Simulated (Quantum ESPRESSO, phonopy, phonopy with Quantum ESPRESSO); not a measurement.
# LiBr (Fm-3m): phonons against volume, part 8 of 8

Wanted: mode Grüneisen parameters of LiBr and a free-energy fit over volumes.

What experiment has found for this phase:
- volume expansion coefficient 149.4 1e-6/K and heat capacity C_P per formula unit 48.9 J/mol/K near room temperature (given in “High-Throughput Prediction of Finite-Temperature Properties using the Quasi-Harmonic Approximation”, 2016, arXiv:1603.06924)
- volume expansion coefficient 146.7 1e-6/K near room temperature (given in “Descriptors for thermal expansion in solids”, 2017, arXiv:1701.03966)

Quantum ESPRESSO 7.5; DFT LDA, scalar-relativistic, plane waves, GBRV ultrasoft pseudopotentials.

So far. Step 21 (Ground state at this cell, V/V0 0.97): The run ends at a pressure of 1.08 GPa. Step 22 (Born charges and dielectric tensor): The Born charges sum to zero within 0.0065 e; the rest is removed before use. Acoustic frequencies in this log differ from zero by the error of the sum rule, which ph.x does not impose.

### 24. Lattice dynamics at this volume, V/V0 0.97

This step: DFT LDA, scalar-relativistic, plane waves, GBRV ultrasoft pseudopotentials (phonopy with Quantum ESPRESSO 4.10.0 / 7.5).

Run time: 13 min. Hardware: 8 threads of Intel Xeon at 2.70GHz, shared host; 1.6 h of CPU time.

No mode is imaginary beyond numerical noise along the path. The highest zone-centre mode (no LO–TO term) moved by +9.5 % for a volume change of -3.0 %.

The time given is that of the 2 pw.x runs on displaced cells behind this step.

### 25. Ground state at this cell, V/V0 1.05

A tight ground state at this cell gives the energy of this member; its pressure is the stress at this cutoff, which can carry an offset from the finite basis.

This step: DFT LDA, scalar-relativistic, plane waves, GBRV ultrasoft pseudopotentials (Quantum ESPRESSO 7.5).

System of this step: LiBr. It takes space group Fm-3m (No. 225, cubic). The conventional cell has a = 5.397 Å, b = 5.397 Å, c = 5.397 Å, α = 90.00°, β = 90.00°, γ = 90.00°. Nearest to Li lie 6 Br at 2.70 Å. Nearest to Br lie 6 Li at 2.70 Å. Farther neighbours and most contacts between anions are not listed.

scf.in

```
 &control
    calculation='scf',
    prefix='x',
    outdir='./tmp',
    pseudo_dir='./pseudo',
    tprnfor=.true.,
    tstress=.true.,
 /
 &system
    ibrav=0,
    nat=2,
    ntyp=2,
    ecutwfc=45.0,
    ecutrho=270.0,
    occupations='fixed',
    nbnd=7,
 /
 &electrons
    conv_thr=1.0d-12,
    mixing_beta=0.7,
    electron_maxstep=100,
 /
ATOMIC_SPECIES
 Li      6.9400  Li.upf
 Br     79.9040  Br.upf
CELL_PARAMETERS angstrom
     0.000000000    2.698579991    2.698579991
     2.698579991    0.000000000    2.698579991
     2.698579991    2.698579991    0.000000000
ATOMIC_POSITIONS crystal
 Li     0.000000000   0.000000000   0.000000000
 Br     0.500000000   0.500000000   0.500000000
K_POINTS automatic
 8 8 8 0 0 0
```

Started as:

```console
OMP_NUM_THREADS=1 mpirun -n 8 pw.x -nk 8 -in scf.in > scf.out
```

What it wrote:

```text
[banner, memory and clock lines left out]
Program PWSCF v.7.5

     Message from routine setup:
     using ibrav=0 with symmetry is DISCOURAGED, use correct ibrav instead

     G-vector sticks info

     bravais-lattice index     =            0
     lattice parameter (alat)  =       7.2119  a.u.
     unit-cell volume          =     265.2360 (a.u.)^3
     number of atoms/cell      =            2
     number of atomic types    =            2
     number of electrons       =        10.00
[...]
atom    2 type  2   force =    -0.00000000    0.00000000    0.00000000

     Total force =     0.000000     Total SCF correction =     0.000000

     Computing stress (Cartesian axis) and pressure

          total   stress  (Ry/bohr**3)                   (kbar)     P=      -14.71
  -0.00009999   0.00000000   0.00000000          -14.71        0.00        0.00
   0.00000000  -0.00009999   0.00000000            0.00      -14.71        0.00
   0.00000000   0.00000000  -0.00009999            0.00        0.00      -14.71

     XML data file, charge density, pseudopotentials, collected wavefunctions
[key lines of the parts left out:]
!    total energy              =     -61.08745820 Ry
convergence has been achieved in  10 iterations
```

It took 3.2 s on 8 MPI ranks; 23 s of CPU time.

The run ends at a pressure of -1.47 GPa.

### 26. Born charges and dielectric tensor

In a polar crystal the Born charges and ε∞ give the long-range dipole term that a finite supercell misses. They are those of this k-mesh and were not tested on a denser one; where the gap is small they converge slowly, and the LO modes with them.

ph.in

```
phonons
 &inputph
    prefix='x',
    outdir='./tmp',
    fildyn='x.dyn',
    tr2_ph=1.0d-18,
    epsil=.true.,
 /
0.000000000 0.000000000 0.000000000
```

scf.in is that of step 25.

Started as:

```console
OMP_NUM_THREADS=1 mpirun -n 8 ph.x -nk 8 -in ph.in > ph.out
```

What it wrote:

```text
[banner, memory and clock lines left out]
Program PHONON v.7.5

     ./tmp/x.save/

     IMPORTANT: XC functional enforced from input :
     Exchange-correlation= PZ
                           (   1   1   0   0   0   0   0)
     Any further DFT definition will be discarded
     Please, verify this is what you really want

     G-vector sticks info

     Reading collected, re-writing distributed wavefunctions in ./tmp/

     Number and degeneracy of irreps per q-point
       N         xq(1)         xq(2)         xq(3)   N irreps
[...]
freq (    1) =      -0.202721 [THz] =      -6.762055 [cm-1]
     freq (    2) =      -0.202721 [THz] =      -6.762055 [cm-1]
     freq (    3) =      -0.202721 [THz] =      -6.762055 [cm-1]
     freq (    4) =       4.983797 [THz] =     166.241586 [cm-1]
     freq (    5) =       4.983797 [THz] =     166.241586 [cm-1]
     freq (    6) =       4.983797 [THz] =     166.241586 [cm-1]
 **************************************************************************

     Mode symmetry, O_h (m-3m)  point group:

     freq (   1-   3) =         -6.8  [cm-1]   --> T_1u G_15  G_4- I
     freq (   4-   6) =        166.2  [cm-1]   --> T_1u G_15  G_4- I
```

Run time: 32 s. Hardware: 8 MPI ranks.

The Born charges sum to zero within 0.0060 e; the rest is removed before use. Acoustic frequencies in this log differ from zero by the error of the sum rule, which ph.x does not impose.

### 27. Forces on a displaced cell

One atom (for the harmonic constants) or a pair of atoms (for the cubic ones) is moved by a few hundredths of an ångström; the forces on all atoms give a column of force constants. The threshold is tight because the forces are small.

System of this step: LiBr. The cell holds 54 atoms: 27 Li and 27 Br. Its edges and angles: a = 11.449 Å, b = 11.449 Å, c = 11.449 Å, α = 60.0°, β = 60.0°, γ = 60.0°. It derives from LiBr, repeated 3×3×3.

disp-00001.in

```
 &control
    calculation='scf',
    prefix='x',
    outdir='./tmp',
    pseudo_dir='./pseudo',
    tprnfor=.true.,
    disk_io='none',
 /
 &system
    ibrav=0,
    nat=54,
    ntyp=2,
    ecutwfc=45.0,
    ecutrho=270.0,
    occupations='fixed',
    nbnd=137,
 /
 &electrons
    conv_thr=1.0d-11,
    mixing_beta=0.7,
    electron_maxstep=100,
 /
ATOMIC_SPECIES
 Li      6.9400  Li.upf
 Br     79.9040  Br.upf
CELL_PARAMETERS angstrom
     0.000000000    8.095739974    8.095739974
     8.095739974    0.000000000    8.095739974
     8.095739974    8.095739974    0.000000000
ATOMIC_POSITIONS crystal
 Li     0.001746861   0.000000000   0.000000000
 Li     0.333333333   0.000000000   0.000000000
 Li     0.666666667   0.000000000   0.000000000
 Li     0.000000000   0.333333333   0.000000000
 Li     0.333333333   0.333333333   0.000000000
 Li     0.666666667   0.333333333   0.000000000
 Li     0.000000000   0.666666667   0.000000000
 Li     0.333333333   0.666666667   0.000000000
 Li     0.666666667   0.666666667   0.000000000
 Li     0.000000000   0.000000000   0.333333333
 Li     0.333333333   0.000000000   0.333333333
 Li     0.666666667   0.000000000   0.333333333
 Li     0.000000000   0.333333333   0.333333333
 Li     0.333333333   0.333333333   0.333333333
 Li     0.666666667   0.333333333   0.333333333
 Li     0.000000000   0.666666667   0.333333333
 Li     0.333333333   0.666666667   0.333333333
 Li     0.666666667   0.666666667   0.333333333
 Li     0.000000000   0.000000000   0.666666667
 Li     0.333333333   0.000000000   0.666666667
 Li     0.666666667   0.000000000   0.666666667
 Li     0.000000000   0.333333333   0.666666667
 Li     0.333333333   0.333333333   0.666666667
 Li     0.666666667   0.333333333   0.666666667
 Li     0.000000000   0.666666667   0.666666667
 Li     0.333333333   0.666666667   0.666666667
 Li     0.666666667   0.666666667   0.666666667
 Br     0.166666667   0.166666667   0.166666667
 Br     0.500000000   0.166666667   0.166666667
 Br     0.833333333   0.166666667   0.166666667
 Br     0.166666667   0.500000000   0.166666667
 Br     0.500000000   0.500000000   0.166666667
 Br     0.833333333   0.500000000   0.166666667
 Br     0.166666667   0.833333333   0.166666667
 Br     0.500000000   0.833333333   0.166666667
 Br     0.833333333   0.833333333   0.166666667
 Br     0.166666667   0.166666667   0.500000000
 Br     0.500000000   0.166666667   0.500000000
 Br     0.833333333   0.166666667   0.500000000
 Br     0.166666667   0.500000000   0.500000000
 Br     0.500000000   0.500000000   0.500000000
 Br     0.833333333   0.500000000   0.500000000
 Br     0.166666667   0.833333333   0.500000000
 Br     0.500000000   0.833333333   0.500000000
 Br     0.833333333   0.833333333   0.500000000
 Br     0.166666667   0.166666667   0.833333333
 Br     0.500000000   0.166666667   0.833333333
 Br     0.833333333   0.166666667   0.833333333
 Br     0.166666667   0.500000000   0.833333333
 Br     0.500000000   0.500000000   0.833333333
 Br     0.833333333   0.500000000   0.833333333
 Br     0.166666667   0.833333333   0.833333333
 Br     0.500000000   0.833333333   0.833333333
 Br     0.833333333   0.833333333   0.833333333
K_POINTS automatic
 2 2 2 0 0 0
```

Started as:

```console
OMP_NUM_THREADS=1 mpirun -n 4 pw.x -nk 4 -in disp-00001.in > disp-00001.out
```

What it wrote:

```text
[banner, memory and clock lines left out]
Program PWSCF v.7.5

     Message from routine setup:
     using ibrav=0 with symmetry is DISCOURAGED, use correct ibrav instead

     G-vector sticks info

     bravais-lattice index     =            0
     lattice parameter (alat)  =      21.6357  a.u.
     unit-cell volume          =    7161.3722 (a.u.)^3
     number of atoms/cell      =           54
     number of atomic types    =            2
     number of electrons       =       270.00
[...]
atom    1 type  1   force =    -0.00000000   -0.00067813   -0.00067813
     atom    2 type  1   force =     0.00000000    0.00011529    0.00011529
     atom    3 type  1   force =    -0.00000000    0.00011382    0.00011382
[...]
atom   53 type  2   force =     0.00004288   -0.00002082   -0.00002082
     atom   54 type  2   force =    -0.00004266   -0.00002072   -0.00002072

     Total force =     0.001173     Total SCF correction =     0.000003
     Message from routine punch:
     Nothing written, as per user request (disk_io='none')
[key lines of the parts left out:]
!    total energy              =   -1649.36037269 Ry
convergence has been achieved in  11 iterations
```

The job ended after 17 min (4 MPI ranks; 68 min of CPU time).

### 28. Lattice dynamics at this volume, V/V0 1.05

This step: DFT LDA, scalar-relativistic, plane waves, GBRV ultrasoft pseudopotentials (phonopy with Quantum ESPRESSO 4.10.0 / 7.5).

It took 17 min on 8 threads; 2.2 h of CPU time.

No mode is imaginary beyond numerical noise along the path. The highest zone-centre mode (no LO–TO term) moved by -15.3 % for a volume change of +5.0 %.

The time given is that of the 2 pw.x runs on displaced cells behind this step.

### 29. How the modes move with volume

This step: DFT LDA, scalar-relativistic, plane waves, GBRV ultrasoft pseudopotentials (phonopy 4.10.0).

Numbers from this step:

```
share of modes with a negative Grüneisen parameter : 0
```

Mean Grüneisen, by row:

```csv
T (K),heat-capacity-weighted mean,root mean square
50,1.615,1.729
100,1.803,1.939
200,1.865,2.004
300,1.873,2.012
500,1.875,2.015
800,1.876,2.015
```

Table of mean mode Grueneisen parameter by wavenumber:

```csv
wavenumber (cm⁻¹),mean mode Grueneisen parameter
6,-
19,1.41
44,1.59
56,1.67
81,1.63
94,1.33
106,1.11
131,1.42
144,-
156,-
181,-
194,3.18
219,2.54
231,2.36
244,2
269,1.7
281,1.53
294,1.39
319,1.21
331,1.12
356,1.02
369,0.974
```

Volume series, by row:

```csv
V/V0,V (Å³/atom),pressure (GPa),E - E0 (meV/atom),gap (eV),zero-point energy (meV/atom),lowest on the path (cm⁻¹),highest at Gamma without the LO-TO term (cm⁻¹)
0.97,18.15,1.085,1.961,5.31,32.72,0,215.8
0.985,18.44,0.517,0.537,5.227,31.79,0,206.4
1,18.72,-0.006,0,5.147,30.88,0,197.1
1.015,19,-0.488,0.39,5.07,29.98,0,187.9
1.03,19.28,-0.932,1.603,4.996,29.11,0,178.8
1.05,19.65,-1.471,4.384,4.902,27.98,0,166.8
```

The optical frequency at Gamma without the LO-TO term, mode 4 by V/V0:

```csv
V/V0,"optical frequency at Gamma without the LO-TO term, mode 4 (cm⁻¹)"
0.9700,216
0.9850,206
1.0000,197
1.0150,188
1.0300,179
1.0500,167
```

Grüneisen at points, by row:

```csv
point,branch,frequency (cm⁻¹),mode Grüneisen parameter
Γ,4,197.1,3.13
Γ,6,347.1,1.03
X,1,81.3,0.51
X,3,109,0.41
X,4,188.4,3.82
X,5,192,3.41
U,1,85.3,1.36
U,2,108.3,1.34
U,3,108.7,0.56
U,4,206.6,2.76
U,5,208.7,3.06
U,6,250.2,1.93
K,1,85.3,1.36
K,2,108.3,1.34
K,3,108.7,0.56
K,4,206.6,2.76
K,5,208.7,3.06
K,6,250.2,1.93
L,1,78.1,2.4
L,3,132.4,1.49
L,4,221,2.25
L,6,375.1,0.95
W,1,98.9,1.89
W,2,103.2,0.62
W,4,210.6,2.95
W,6,245.8,1.84
```

### 30. Free-energy fit

The energy (each curve on its own zero) by volume; values in meV/atom:

```csv
volume (Å³/atom),static,F at 0 K,F at 300 K,F at 600 K
18.155,1.96,4.28,7.92,13.3
18.435,0.54,1.92,4.18,7.5
18.716,0,0.47,1.33,2.56
18.997,0.39,-0.04,-0.62,-1.52
19.278,1.6,0.3,-1.77,-4.84
19.652,4.38,1.95,-2.16,-8.14
```

Phonopy-qha, vinet fit of F(V) at each temperature; no electronic free energy. Qha vinet, by row:

```csv
T (K),fitted volume (Å³/atom),alpha_V (1e-6/K),B_T (GPa),C_P (J/mol-atom/K),Grueneisen
75,19.06,64.02,31.96,13.13,1.792
100,19.1,84.5,31.58,16.64,1.871
125,19.14,99.61,31.15,19.11,1.917
150,19.19,110.8,30.7,20.89,1.945
175,19.25,119.3,30.24,22.19,1.965
200,19.31,126.2,29.78,23.2,1.981
225,19.37,132.1,29.3,24,1.996
250,19.44,137.3,28.83,24.67,2.009
```

Table of volume expansion coefficient, phonopy-qha, Vinet by temperature:

```csv
temperature (K),"volume expansion coefficient, phonopy-qha, Vinet (1e-6/K)"
75.0,64.0
100.0,84.5
125.0,99.6
150.0,111
175.0,119
200.0,126
225.0,132
250.0,137
```

### 31. Outcome

- mean mode Grüneisen parameter at 300 K: 1.87

The table stops at 250 K because beyond it the fitted volume comes within 1 % of the largest computed cell, where the fit loses its support. The heat-capacity-weighted Grüneisen parameter goes from 1.61 at 50 K to 1.88 at 800 K. Weighting γ by the density of states and each mode's heat capacity at 300 K, modes below 130 cm⁻¹ give about 40 % of the sum of γC that drives the expansion, those up to 250 cm⁻¹ 51 % and the rest 9 %. Among the labelled points γ is largest for branch 4 at X (188 cm⁻¹, 3.8) and smallest for branch 3 at X (109 cm⁻¹, 0.41). The supercell is 9.3 Å across at its narrowest and was not tested against a larger one: only its own wavevectors are exact, and acoustic branches between them, with the entropy at low temperature, can be off.

[Logs are printed without paths, hosts, clocks, repeated set-up lines and the standing remarks that a program may print on its own settings, such as how far it seeks lower states.]

[Hosts, paths, dates, database ids (printed as entryN), source tags and the programs' standing remarks are cut or masked in the printed files.]

[A step with changed settings may run another functional than the one named; its input shows which.]

[Of the runs on displaced cells, only some may be shown.]
